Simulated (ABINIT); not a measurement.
TiO2 (Rutile), treated twice.

```
Ti O
1.0
     4.59220    0.00000    0.00000
     0.00000    4.59220    0.00000
     0.00000    0.00000    2.95740
Ti O
2 4
Direct
  0.00000 0.00000 0.00000
  0.50000 0.50000 0.50000
  0.30496 0.30496 0.00000
  0.19504 0.80496 0.50000
  0.69504 0.69504 0.00000
  0.80496 0.19504 0.50000
```

The cell and positions come from the Crystallography Open Database and are kept as given unless a step says otherwise.

The first (ABINIT, G0W0 on PBE, norm-conserving files, 4×4×4 mesh, 92 bands, screening to 103.4 eV, Godby-Needs plasmon pole) moved the gap on the mesh from 1.92 eV to 3.38 eV.

Question: What gap does the second give (ABINIT, evGW0 on PBE, norm-conserving files, 4×4×4 mesh, 92 bands, screening to 103.4 eV, Godby-Needs plasmon pole, carried to self-consistency)?

3.61 eV, that is +0.22 eV from the first. Updating the levels in G widens the gap a little.

The 4×4×4 mesh is coarse for this cell, which bears on the long-range parts of exchange and screening.

Measured cost of this study's runs, whether or not they are used above (ABINIT, PBE, TiO2, 6 atoms, cutoff 38 Ha), all on 4 MPI ranks of Arm Neoverse V1, shared host:

| run | k-mesh | bands | screening cutoff | frequencies | runs | wall time |
| --- | --- | --- | --- | --- | --- | --- |
| SCF | 4×4×8 | – | – | – | 1 | 66 s |
| states at fixed density | 4×4×4 | 100 | – | – | 1 | 61 s |
| screening | 4×4×4 | 92 | 3.8 Ha | plasmon pole | 1 | 2.6 min |
| G0W0 self-energy | 4×4×4 | 92 | 3.8 Ha | plasmon pole | 1 | 5.9 s |
| evGW0 self-energy, one cycle | 4×4×4 | 92 | 3.8 Ha | plasmon pole | 4 | 5.9 min each |

Each time is that of one step. Some steps read the files of earlier runs, which need not all be listed here.

[Paths, hosts, dates, memory and timing lines, banners, echoed tables and standing remarks are left out of the program output.]

[Logs are printed without paths, hosts, clocks, repeated set-up lines and the standing remarks that a program may print on its own settings, such as how far it seeks lower states.]

[Runs of the session that timed out or met a known fault of the program may be left out.]

[Hosts, paths, dates, database ids (printed as entryN), source tags and the programs' standing remarks are cut or masked in the printed files.]

[G0W0 gaps are taken among the corrected bands and points alone; a level outside them can change the order at an edge.]

[Where the unnamed code stands beside ABINIT at settings called matched, ABINIT's density can come from a denser mesh and the files from another edition; pairs whose starting gaps differed by over 0.03 eV were left out, so agreement reads better than it is.]
